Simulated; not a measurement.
```cif
data_la2sb
_symmetry_space_group_name_H-M 'I4/mmm'
_symmetry_Int_Tables_number 139
_cell_length_a 4.5702
_cell_length_b 4.5702
_cell_length_c 18.0118
_cell_angle_alpha 90.000
_cell_angle_beta 90.000
_cell_angle_gamma 90.000
_cell_volume 376.21
loop_
_atom_site_label
_atom_site_type_symbol
_atom_site_symmetry_multiplicity
_atom_site_Wyckoff_symbol
_atom_site_fract_x
_atom_site_fract_y
_atom_site_fract_z
_atom_site_occupancy
La1 La 4 c 0.00000 0.50000 0.00000 1
La2 La 4 e 0.00000 0.00000 0.32067 1
Sb1 Sb 4 e 0.00000 0.00000 0.13748 1
_calc_subject 'Tc of La2Sb (I4/mmm) from its phonons'
_calc_method 'DFT PBEsol, scalar-relativistic, plane waves, PAW; PAW set soft_1'
_calc_program 'unnamed code'
_calc_settings_of_one_run 'cutoff 420 eV, 8×8×8 k-mesh, Methfessel-Paxton occupations, smearing width 0.2 eV, 12×12×12 scattering mesh, 2×2×2 q-mesh, PAW set soft 1'
_calc_cost '5 runs, 83 min in all on 8 threads of Arm Neoverse V1, shared host (the runs of this entry)'
_calc_notes 'The program’s warnings: phonon interpolation lacks quadrupole term. The resistivity is not converged: the component that moves most changes by 23 % between the two finest meshes at 300 K. By the run’s own test λ is not converged in the fine mesh: it moves by 8 % between the two finest. The run’s transport test calls it not converged in the mesh; ρ(300 K) moves by 23 % in the component that moves most. These meshes are coarse. μ* is a typed number, phonons are harmonic, and spin fluctuations are left out; at μ* = 0.13 McMillan’s formula turns 1 % in λ into about 1.2 % in Tc.'
_calc_meshes 'q 2×2×2, k 8×8×8, scattering 12×12×12'
_calc_coupling_constant_lambda '1.33'
_calc_log_mean_phonon_energy_omega_log '5.33 meV'
_calc_allen_dynes_tc_at_mu_star_0p1 '6.97 K'
_calc_allen_dynes_tc_at_mu_star_0p13 '6.19 K'
_calc_anisotropic_eliashberg_tc_at_mu_star_0p1 '7.73 K'
_calc_anisotropic_eliashberg_tc_at_mu_star_0p13 '6.82 K'
```

[Logs are printed without paths, hosts, clocks, repeated set-up lines and the standing remarks that a program may print on its own settings, such as how far it seeks lower states.]

[Hosts, paths, dates, database ids (printed as entryN), source tags and the programs' standing remarks are cut or masked in the printed files.]
